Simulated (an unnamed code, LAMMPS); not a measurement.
## Glassy 62P2O5-14Al2O3-24BaO (mol %) (160 atoms): a short ab initio trajectory

Wanted: a short trajectory of glassy 62P2O5-14Al2O3-24BaO (mol %) (160 atoms) with its pair distributions.

Calculated with the unnamed code; Kohn-Sham DFT, PBE, PAW (set soft_2), plane waves.

## Step 1: Starting point

The cell holds 160 atoms: 36 P, 8 Al, 7 Ba and 109 O. Its edges and angles: a = 13.235 Å, b = 13.235 Å, c = 13.235 Å, α = 90.0°, β = 90.0°, γ = 90.0°. 160 atoms (36 P, 8 Al, 7 Ba, 109 O) placed at random at 2.92 g/cm³, melted at 4000 K for 10 ps at fixed volume with the Morse and Coulomb pair potential with partial charges (Pedone, Malavasi, Menziani, Cormack and Segre, J. Phys. Chem. B 110, 11780 (2006)). Quenched from 4000 K to 300 K at 100 K/ps and fixed volume, held 10 ps at zero pressure.

What the set-up can't give: The quench rate of 100 K/ps is many orders above laboratory rates, so the cell is likely richer in defects and strain than a real sample. The starting topology of bonds comes from the classical model. Only the Γ point is sampled, in a cell whose shortest periodic width is 13 Å. No spin–orbit coupling is included, so levels derived from the heavy atoms are approximate.

## Step 2: Making the structure

A classical potential supplies the starting structure, since it reaches far longer times than DFT.

This step: classical MD, Morse and Coulomb pair potential with partial charges (Pedone, Malavasi, Menziani, Cormack and Segre, J. Phys. Chem. B 110, 11780 (2006)) (LAMMPS 22 Jul 2025 - Update 4).

in.lmp

```
# melt-quench of P36Al8Ba7O109
units metal
atom_style charge
boundary p p p
region box block 0 13.1970 0 13.1970 0 13.1970
create_box 4 box
mass 1 30.9738   # P
mass 2 26.9815   # Al
mass 3 137.3270   # Ba
mass 4 15.9990   # O
create_atoms 1 random 36 314820 NULL overlap 1.5 maxtry 2000
create_atoms 2 random 8 314827 NULL overlap 1.5 maxtry 2000
create_atoms 3 random 7 314834 NULL overlap 1.5 maxtry 2000
create_atoms 4 random 109 314841 NULL overlap 1.5 maxtry 2000
pair_style hybrid/overlay pedone 5.5 coul/long 8.0
pair_coeff * * coul/long
pair_coeff 1 4 pedone 0.831326 2.585833 1.800790 1   # P-O
pair_coeff 2 4 pedone 0.361581 1.900442 2.164818 0.9   # Al-O
pair_coeff 3 4 pedone 0.065011 1.547596 3.393410 5   # Ba-O
pair_coeff 4 4 pedone 0.042395 1.379316 3.618701 22   # O-O
set type 1 charge 3
set type 2 charge 1.8
set type 3 charge 1.2
set type 4 charge -1.2
kspace_style pppm 1.0e-4
neigh_modify delay 0 every 1 check yes
thermo_style custom step time temp pe press density
thermo_modify norm yes
timestep 0.002
thermo 100
min_style cg
minimize 1e-4 1e-4 200 2000
reset_timestep 0
velocity all create 4000 314821 mom yes dist gaussian
# [... 11 lines left out ...]
fix md all nvt temp 4000 300 0.2
run 18500 post no
unfix md
thermo 1666
fix md all npt temp 300 300 0.2 iso 0 0 2
run 5000 post no
unfix md
write_dump all custom glass.dump id type xs ys zs modify sort id
```

Started as:

```bash
$ lmp -in in.lmp -log none -nocite
```

Numbers of over 12 decimals in the logs are rounded to 6 here.

What it wrote:

```text
LAMMPS (22 Jul 2025 - Update 4)
Created orthogonal box = (0 0 0) to (13.197 13.197 13.197)
Created 36 atoms
Created 8 atoms
Created 7 atoms
Created 109 atoms
PPPM initialization ...
  G vector (1/distance) = 0.38535206
  grid = 15 15 15
  estimated relative force accuracy = 6.3570345e-05
   Step          Time           Temp          PotEng         Press         Density
         0   0              0             -2.1274662      593839.36      2.9159772
       100   0.2            0             -20.078413     -4380.4839      2.9159772
       112   0.224          0             -20.114854     -9004.7274      2.9159772
112 steps with 160 atoms
Minimization stats:
  Stopping criterion = energy tolerance
  Energy initial, next-to-last, final =
     -2.12746618300488   -20.113331161055  -20.1148542843178
  Force two-norm initial, final = 457.53734 3.7991519
  Iterations, force evaluations = 112 149
   Step          Time           Temp          PotEng         Press         Density
         0   0              4000          -20.114854      29199.833      2.9159772
       500   1              1892.3094     -19.990613      6918.4792      2.9159772
      1000   2              2035.7602     -20.006233      24927.036      2.9159772
1000 steps with 160 atoms
   Step          Time           Temp          PotEng         Press         Density
      1000   2              2035.7602     -20.006233      24927.036      2.9159772
      1666   3.332          4121.3652     -19.63421       91048.069      2.9159772
      2499   4.998          4511.6504     -19.784013      83677.612      2.9159772
      3332   6.664          3608.0899     -19.686343      62319.636      2.9159772
      4165   8.33           4384.0468     -19.722362      29529.921      2.9159772
      4998   9.996          3958.6917     -19.693913      72737.574      2.9159772
[... 2 lines left out ...]
5000 steps with 160 atoms
   Step          Time           Temp          PotEng         Press         Density
[... 12 lines left out ...]
18500 steps with 160 atoms
   Step          Time           Temp          PotEng         Press         Density
[... 1 line left out ...]
     24990   49.98          288.19652     -20.291964      7545.1035      2.9057278
     26656   53.312         313.72299     -20.296957     -677.26909      2.8714996
     28322   56.644         321.36179     -20.293904     -11238.058      2.8563182
     29500   59             314.449       -20.292063     -10248.639      2.8911288
5000 steps with 160 atoms
```

## Step 3: Dynamics started at 300 K

A Nosé–Hoover thermostat steers the temperature while disturbing the dynamics little. The time step is 1.0 fs.

input.yaml

```yaml
crystal:
  lattice:
    - [13.2347, 0.0, 0.0]
    - [0.0, 13.2347, 0.0]
    - [0.0, 0.0, 13.2347]
  atoms:
    - { symbol: P, position: [0.40611, 0.10085, 0.75839] }
    - { symbol: P, position: [0.01644, 0.58204, 0.60147] }
    - { symbol: P, position: [0.5699, 0.06915, 0.4611] }
    - { symbol: P, position: [0.55798, 0.71739, 0.37001] }
    - { symbol: P, position: [0.50602, 0.29302, 0.51037] }
    - { symbol: P, position: [0.69456, 0.80362, 0.19578] }
    - { symbol: P, position: [0.22163, 0.87258, 0.99009] }
    - { symbol: P, position: [0.28326, 0.23153, 0.90009] }
    - { symbol: P, position: [0.15198, 0.04953, 0.51536] }
    - { symbol: P, position: [0.14344, 0.56616, 0.94799] }
    - { symbol: P, position: [0.30134, 0.25414, 0.22929] }
    - { symbol: P, position: [0.05569, 0.50412, 0.27868] }
    - { symbol: P, position: [0.82346, 0.48044, 0.10296] }
    - { symbol: P, position: [0.54598, 0.57415, 0.93769] }
    - { symbol: P, position: [0.17897, 0.42391, 0.62766] }
    - { symbol: P, position: [0.98936, 0.83355, 0.69704] }
    - { symbol: P, position: [0.84023, 0.29459, 0.47765] }
    - { symbol: P, position: [0.76533, 0.02484, 0.58826] }
    - { symbol: P, position: [0.80055, 0.59791, 0.51977] }
    - { symbol: P, position: [0.08617, 0.17259, 0.18987] }
    - { symbol: P, position: [0.38334, 0.87372, 0.699] }
    - { symbol: P, position: [0.7371, 0.49023, 0.81799] }
    - { symbol: P, position: [0.83279, 0.48386, 0.34249] }
    - { symbol: P, position: [0.60367, 0.32322, 0.71473] }
    - { symbol: P, position: [0.42009, 0.41086, 0.83204] }
    - { symbol: P, position: [0.83188, 0.77378, 0.85662] }
    - { symbol: P, position: [0.30974, 0.61417, 0.59107] }
    - { symbol: P, position: [0.94501, 0.66157, 0.02072] }
    - { symbol: P, position: [0.94362, 0.26477, 0.6811] }
    - { symbol: P, position: [0.92786, 0.27876, 0.04227] }
    - { symbol: P, position: [0.60576, 0.39306, 0.33099] }
    - { symbol: P, position: [0.05623, 0.95153, 0.12339] }
    [... 122 atom lines left out ...]
    - { symbol: O, position: [0.33102, 0.89101, 0.37234] }
    - { symbol: O, position: [0.7917, 0.9201, 0.55178] }
    - { symbol: O, position: [0.04052, 0.15247, 0.2924] }
    - { symbol: O, position: [0.67233, 0.41425, 0.74743] }
    - { symbol: O, position: [0.079, 0.48064, 0.60762] }
    - { symbol: O, position: [0.98103, 0.9207, 0.21435] }
kpoints:
  mp_grid: { grid: [1, 1, 1] }
hamiltonian:
  xc: pbe
scf:
  occupations: { method: fermi_dirac, width: 0.025 }
output:
  forces: true
md:
  timestep: 1.0
  n_steps: 63
  ensemble: nvt_nose_hoover
  temperature: 300
  initial_velocities: maxwell_boltzmann
  seed: 4830
```

Started as:

```bash
$ dft run input.yaml --threads 4 --pin off --max-ram 8192MiB --backend cpu --events-out ev --progress --plain --runs-dir out
```

What it wrote:

```text
Warning: md: disabling space-group detection — thermal motion breaks the input geometry's symmetry, so no spatial operation reduces the k-mesh or symmetrises the density; time reversal is kept, so that k and −k are solved as one point where they differ and the mesh holds both, and exact exchange and, on two spinor components, a DFT+U term hold to it where the run has them: [...]
Engine: dft, aarch64-unknown-linux-gnu
Pseudopotentials: kind: paw
Pseudopotential: P, paw, valence charge 5, recommended cutoff 420 eV (normal), P.paw
Pseudopotential: Al, paw, valence charge 3, recommended cutoff 420 eV (normal), Al.paw
Pseudopotential: Ba, paw, valence charge 10, recommended cutoff 420 eV (normal), Ba.paw
Pseudopotential: O, paw, valence charge 6, recommended cutoff 420 eV (normal), O.paw
Functional definition: PBE
  parameter kappa = 0.804
  parameter beta = 0.066725
  exchange = pbe_x(kappa = kappa, mu = beta*pi^2/3)
  correlation = pbe_c(beta = beta)
Crystal: 160 atoms, lattice volume = 2318.154 Å³
Basis set: ecut = 420 eV, 45385 PW (Γ), exchange–correlation on 180×180×180 points (8 copies of the dense FFT grid, shifted against one another)
Bands: 624, of which v1, the nominal top of the filled ones, is band 464 counted from 1 (463 counted from 0)
Symmetry: 1 space group operations
k-points: 1
Non-local potential: P, projectors of the file, l = 0: 2, l = 1: 2, l = 2: 2
Non-local potential: Al, projectors of the file, l = 0: 2, l = 1: 2, l = 2: 1
Non-local potential: Ba, projectors of the file, l = 0: 3, l = 1: 2, l = 2: 2, l = 3: 2
Non-local potential: O, projectors of the file, l = 0: 2, l = 1: 2, l = 2: 1
PAW form: soft (Blöchl's): semilocal exchange-correlation on the pseudo side does not see the compensation charge
PAW one-centre angular grid: P, 110 points (default); XC on 64 Gauss nodes
PAW one-centre angular grid: Al, 110 points (default); XC on 64 Gauss nodes
PAW one-centre angular grid: Ba, 194 points (default); XC on 64 Gauss nodes
PAW one-centre angular grid: O, 110 points (default); XC on 64 Gauss nodes
Initial density: superposition of atomic densities (neutral atoms: chi_scale 0, normalization atom), corrected by the library's trained network
Initial wavefunctions: pseudopotential atomic-orbital guess
Functional: x = pbe(κ = 0.804, μ = 0.219515), c = pbe(β = 0.066725)
SCF iter   1: F=—  HF=-135080.550045 eV  |F-HF|=—  |Δ(HF+E_count)|=         —  Δρ=4.47e-3  dr2=9.31e-1  ethr=1.77e-3  ⟨swp⟩=8.0  Hψ=3502  notcnv=0  defer=123
preconditioner: auto → Resta (q_TF=auto, 2.342 Å⁻¹)  ε∞=3.2  [insulator: Δε(μ)=1.976 eV  Ē_g=15.743 eV  σ=0.025 eV  W_gap=1.00  n_scr=484 (ndim 8)  ℏωp=23.3 eV  f_vac=0.170  D(μ)=0.00/eV (n_scr^D=0)  ε∞_Penn≈3.2]
SCF iter   2: F=—  HF=-135080.337890 eV  |F-HF|=—  |Δ(HF+E_count)|=   2.12e-1  Δρ=2.31e-3  dr2=2.34e-1  ethr=1.00e-4  ⟨swp⟩=3.0  Hψ=1112  notcnv=0  defer=154
SCF iter   3: F=—  HF=-135080.281216 eV  |F-HF|=—  |Δ(HF+E_count)|=   5.67e-2  Δρ=1.07e-3  dr2=6.96e-2  ethr=2.52e-5  ⟨swp⟩=2.0  Hψ=1074  notcnv=0  defer=154
SCF iter   4: F=—  HF=-135080.258280 eV  |F-HF|=—  |Δ(HF+E_count)|=   2.29e-2  Δρ=4.92e-4  dr2=6.75e-3  ethr=7.49e-6  ⟨swp⟩=3.0  Hψ=869  notcnv=0  defer=154
SCF iter   5: F=—  HF=-135080.257396 eV  |F-HF|=—  |Δ(HF+E_count)|=   8.84e-4  Δρ=2.81e-4  dr2=1.66e-3  ethr=7.27e-7  ⟨swp⟩=3.0  Hψ=1178  notcnv=0  defer=154
SCF iter   6: F=—  HF=-135080.257255 eV  |F-HF|=—  |Δ(HF+E_count)|=   1.41e-4  Δρ=8.35e-5  dr2=1.46e-4  ethr=1.79e-7  ⟨swp⟩=3.0  Hψ=887  notcnv=0  defer=154
SCF iter   7: F=—  HF=-135080.257298 eV  |F-HF|=—  |Δ(HF+E_count)|=   4.32e-5  Δρ=4.37e-5  dr2=3.97e-5  ethr=1.58e-8  ⟨swp⟩=3.0  Hψ=1041  notcnv=0  defer=154
SCF iter   8: F=—  HF=-135080.257941 eV  |F-HF|=—  |Δ(HF+E_count)|=   6.43e-4  Δρ=1.31e-5  dr2=3.91e-6  ethr=4.28e-9  ⟨swp⟩=3.0  Hψ=938  notcnv=0  defer=154
SCF iter   9: F=—  HF=-135080.257943 eV  |F-HF|=—  |Δ(HF+E_count)|=   2.30e-6  Δρ=5.84e-6  dr2=7.18e-7  ethr=4.22e-10  ⟨swp⟩=3.0  Hψ=915  notcnv=0  defer=154
SCF iter  10: F=—  HF=-135080.257944 eV  |F-HF|=—  |Δ(HF+E_count)|=   2.35e-7  Δρ=2.87e-6  dr2=1.65e-7  ethr=7.74e-11  ⟨swp⟩=3.0  Hψ=1119  notcnv=0  defer=154
SCF iter  11: F=-135080.257944 eV  HF=-135080.257944 eV  |F-HF|=1.16e-8  |Δ(HF+E_count)|=   3.92e-8  Δρ=7.51e-7  dr2=1.30e-8  ethr=1.08e-11  ⟨swp⟩=5.0  Hψ=1780  notcnv=0
SCF 1 converged in 11 iterations: F = -135080.257944 eV  dr2 = 1.30e-8
  greatest PAW one-centre occupation: 0.954 electrons in one spin orbital (limit 2), on the Ba atom at site 49 (counted from 0), in its partial waves of l = 0
md step     0: t =     0.00 fs  T =   300.0 K  F+E_penalty+E_count = -135080.25794362 eV  E_kin = 6.165702 eV  conserved = -135074.09224167 eV  (11 SCF iters)
[... from here on, the SCF cycles and remarks between the steps are left out ...]
md step     1: t =     1.00 fs  T =   309.5 K  F+E_penalty+E_count = -135080.45467606 eV  E_kin = 6.360098 eV  conserved = -135074.09457258 eV  (9 SCF iters)
md step     2: t =     2.00 fs  T =   329.0 K  F+E_penalty+E_count = -135080.85891272 eV  E_kin = 6.760828 eV  conserved = -135074.09802736 eV  (9 SCF iters)
md step     3: t =     3.00 fs  T =   355.8 K  F+E_penalty+E_count = -135081.41536288 eV  E_kin = 7.313178 eV  conserved = -135074.10192969 eV  (9 SCF iters)
md step     4: t =     4.00 fs  T =   387.1 K  F+E_penalty+E_count = -135082.06143270 eV  E_kin = 7.955089 eV  conserved = -135074.10558455 eV  (9 SCF iters)
md step     5: t =     5.00 fs  T =   419.8 K  F+E_penalty+E_count = -135082.73822462 eV  E_kin = 8.628016 eV  conserved = -135074.10841840 eV  (5 SCF iters)
md step     6: t =     6.00 fs  T =   451.8 K  F+E_penalty+E_count = -135083.39962411 eV  E_kin = 9.285907 eV  conserved = -135074.11009611 eV  (4 SCF iters)
md step     7: t =     7.00 fs  T =   481.7 K  F+E_penalty+E_count = -135084.01760308 eV  E_kin = 9.900455 eV  conserved = -135074.11059474 eV  (4 SCF iters)
md step     8: t =     8.00 fs  T =   509.0 K  F+E_penalty+E_count = -135084.58260385 eV  E_kin = 10.461496 eV  conserved = -135074.11020949 eV  (3 SCF iters)
md step     9: t =     9.00 fs  T =   533.9 K  F+E_penalty+E_count = -135085.09904055 eV  E_kin = 10.972622 eV  conserved = -135074.10945048 eV  (3 SCF iters)
md step    10: t =    10.00 fs  T =   556.8 K  F+E_penalty+E_count = -135085.57737942 eV  E_kin = 11.443441 eV  conserved = -135074.10887135 eV  (9 SCF iters)
md step    11: t =    11.00 fs  T =   578.1 K  F+E_penalty+E_count = -135086.02545775 eV  E_kin = 11.881069 eV  conserved = -135074.10889117 eV  (4 SCF iters)
md step    12: t =    12.00 fs  T =   597.7 K  F+E_penalty+E_count = -135086.44200038 eV  E_kin = 12.283791 eV  conserved = -135074.10965698 eV  (4 SCF iters)
md step    13: t =    13.00 fs  T =   615.0 K  F+E_penalty+E_count = -135086.81433473 eV  E_kin = 12.638828 eV  conserved = -135074.11100945 eV  (4 SCF iters)
md step    14: t =    14.00 fs  T =   628.9 K  F+E_penalty+E_count = -135087.12058824 eV  E_kin = 12.924449 eV  conserved = -135074.11259484 eV  (4 SCF iters)
md step    15: t =    15.00 fs  T =   638.1 K  F+E_penalty+E_count = -135087.33498783 eV  E_kin = 13.115165 eV  conserved = -135074.11401762 eV  (4 SCF iters)
md step    16: t =    16.00 fs  T =   641.7 K  F+E_penalty+E_count = -135087.43411176 eV  E_kin = 13.187918 eV  conserved = -135074.11493993 eV  (4 SCF iters)
md step    17: t =    17.00 fs  T =   638.7 K  F+E_penalty+E_count = -135087.40221713 eV  E_kin = 13.127369 eV  conserved = -135074.11514927 eV  (4 SCF iters)
md step    18: t =    18.00 fs  T =   629.1 K  F+E_penalty+E_count = -135087.23472150 eV  E_kin = 12.929381 eV  conserved = -135074.11455917 eV  (4 SCF iters)
md step    19: t =    19.00 fs  T =   613.2 K  F+E_penalty+E_count = -135086.93981451 eV  E_kin = 12.602648 eV  conserved = -135074.11317267 eV  (4 SCF iters)
md step    20: t =    20.00 fs  T =   592.1 K  F+E_penalty+E_count = -135086.53850225 eV  E_kin = 12.168692 eV  conserved = -135074.11107521 eV  (9 SCF iters)
md step    21: t =    21.00 fs  T =   567.3 K  F+E_penalty+E_count = -135086.06317044 eV  E_kin = 11.660329 eV  conserved = -135074.10846328 eV  (4 SCF iters)
md step    22: t =    22.00 fs  T =   541.0 K  F+E_penalty+E_count = -135085.55447868 eV  E_kin = 11.118485 eV  conserved = -135074.10564084 eV  (4 SCF iters)
md step    23: t =    23.00 fs  T =   515.1 K  F+E_penalty+E_count = -135085.05654921 eV  E_kin = 10.587356 eV  conserved = -135074.10298123 eV  (4 SCF iters)
[...]
md step    56: t =    56.00 fs  T =   529.6 K  F+E_penalty+E_count = -135086.78468403 eV  E_kin = 10.885421 eV  conserved = -135074.10753636 eV  (4 SCF iters)
md step    57: t =    57.00 fs  T =   532.0 K  F+E_penalty+E_count = -135086.87644212 eV  E_kin = 10.934078 eV  conserved = -135074.10864372 eV  (3 SCF iters)
md step    58: t =    58.00 fs  T =   535.3 K  F+E_penalty+E_count = -135086.98608523 eV  E_kin = 11.000759 eV  conserved = -135074.10985560 eV  (4 SCF iters)
md step    59: t =    59.00 fs  T =   538.6 K  F+E_penalty+E_count = -135087.09749033 eV  E_kin = 11.069532 eV  conserved = -135074.11088550 eV  (4 SCF iters)
md step    60: t =    60.00 fs  T =   541.4 K  F+E_penalty+E_count = -135087.19732991 eV  E_kin = 11.127277 eV  conserved = -135074.11147689 eV  (9 SCF iters)
md step    61: t =    61.00 fs  T =   543.4 K  F+E_penalty+E_count = -135087.27892655 eV  E_kin = 11.167448 eV  conserved = -135074.11149062 eV  (5 SCF iters)
md step    62: t =    62.00 fs  T =   544.6 K  F+E_penalty+E_count = -135087.34427915 eV  E_kin = 11.191992 eV  conserved = -135074.11098117 eV  (4 SCF iters)
md step    63: t =    63.00 fs  T =   545.5 K  F+E_penalty+E_count = -135087.40309526 eV  E_kin = 11.210331 eV  conserved = -135074.11021899 eV  (9 SCF iters)
SCF converged after 9 iterations
Free energy (F): -135087.403095 eV
Harris-Foulkes:  -135087.403095 eV  (|F-HF|=8.32e-9)
Internal energy: -135087.403095 eV  (E = F + TS)
E sigma→0 (E₀):  -135087.403095 eV
Fermi energy:    5.370400 eV
--- Per-component energies (eV) ---
  E_band       = -4701.288997
  E_kinetic    = 23552.916296
  E_local      = -64764.525371  (includes V_loc(G=0)·N_el)
  E_nonlocal   = 6805.006933
  E_hartree    = 23981.599584
  E_xc         = -11831.718241
  E_vxc        = -13735.115633  (∫ρ·V_xc dr)
  E_paw        = -78107.953441  (= ΣΔE_a)
  E_vpaw       = -4523.046035  (= ΣTr[D̂ρ^β])
  E_aug_tail   = 0.274334  (compensation charges beyond the density's cutoff)
  E_ewald      = -34723.003189
  E_smearing   = -0.000000  (= −TS)
  E_closure    = 0.000000  (closes the sum)
  Σ components = -135087.403095   (vs F -135087.403095, Δ=0.00e0)
--- Forces (eV/Å), atoms counted from 1 ---
  atom   1  P     -1.00336248     0.59041365     0.19321970
  atom   2  P      2.38778257     2.05338975     1.93153656
  atom   3  P      1.39273991    -2.36719868    -1.77398600
  atom   4  P     -0.24613044    -0.70683748     0.75633923
  atom   5  P     -1.78884576     0.26807346     0.84672777
  atom   6  P     -0.39212444    -1.77388199    -0.10504870
  atom   7  P     -0.18058696     2.80338958    -1.27373709
  atom   8  P     -0.82213110     0.18476948    -1.16792163
  atom   9  P      3.73841562     1.31442949     0.14260128
  atom  10  P      0.46008312     0.87331535     0.09978160
  atom  11  P      0.41444985    -3.32554456     2.92504721
  atom  12  P     -0.05777899    -0.47652104    -3.20526186
  atom  13  P      0.11849603    -0.08227303    -3.22597756
  atom  14  P     -0.69463909    -0.25657952    -3.78838488
[...]
atom 159  O      0.19915182    -2.56354970    -0.00549480
  atom 160  O      0.16374733    -0.00493171     0.04650762
  max |Σ_I F_I| component: 1.08e-4 eV/Å
--- MD trajectory: 63 steps, t = 0.0 → 63.0 fs ---
  final state: T = 545.5 K   F+E_penalty+E_count = -135087.40309526 eV   E_kin = 11.210331 eV
  conserved energy: peak-to-peak 2.291e-2 eV (1.432e-4 eV/atom) over 63.0 fs
```

Elapsed: 27 min, on 4 threads of Arm Neoverse V2, shared host; peak memory 4 GiB.

In the SCF lines HF is the Harris–Foulkes energy and dr2 the Hartree energy of the density residual, in eV; the loop may stop once dr2 is under the threshold and the program's other checks hold. Hψ counts applications of the Hamiltonian.

The program notes that it switched symmetry off.

Rows from the run:

| time (fs) | T (K) | potential (meV/atom) | conserved (meV/atom) |
| --- | --- | --- | --- |
| 0.0 | 300 | 0.0 | 0.00 |
| 4.0 | 387 | -11.3 | -0.08 |
| 8.0 | 509 | -27.0 | -0.11 |
| 13.0 | 615 | -41.0 | -0.12 |
| 17.0 | 639 | -44.7 | -0.14 |
| 21.0 | 567 | -36.3 | -0.10 |
| 25.0 | 473 | -25.0 | -0.05 |
| 29.0 | 449 | -22.8 | -0.06 |
| 34.0 | 494 | -29.8 | -0.09 |
| 38.0 | 535 | -36.1 | -0.10 |
| 42.0 | 570 | -41.8 | -0.11 |
| 46.0 | 581 | -44.5 | -0.12 |
| 50.0 | 555 | -42.4 | -0.10 |
| 55.0 | 529 | -40.4 | -0.09 |
| 59.0 | 539 | -42.7 | -0.12 |
| 63.0 | 545 | -44.7 | -0.11 |

Mean square displacement from the first frame to the last: P 0.039 Å², Al 0.062 Å², Ba 0.027 Å², O 0.086 Å².

[end of part 1 of 3]

[Logs are printed without paths, hosts, clocks, repeated set-up lines and the standing remarks that a program may print on its own settings, such as how far it seeks lower states.]

[Hosts, paths, dates, database ids (printed as entryN), source tags and the programs' standing remarks are cut or masked in the printed files.]
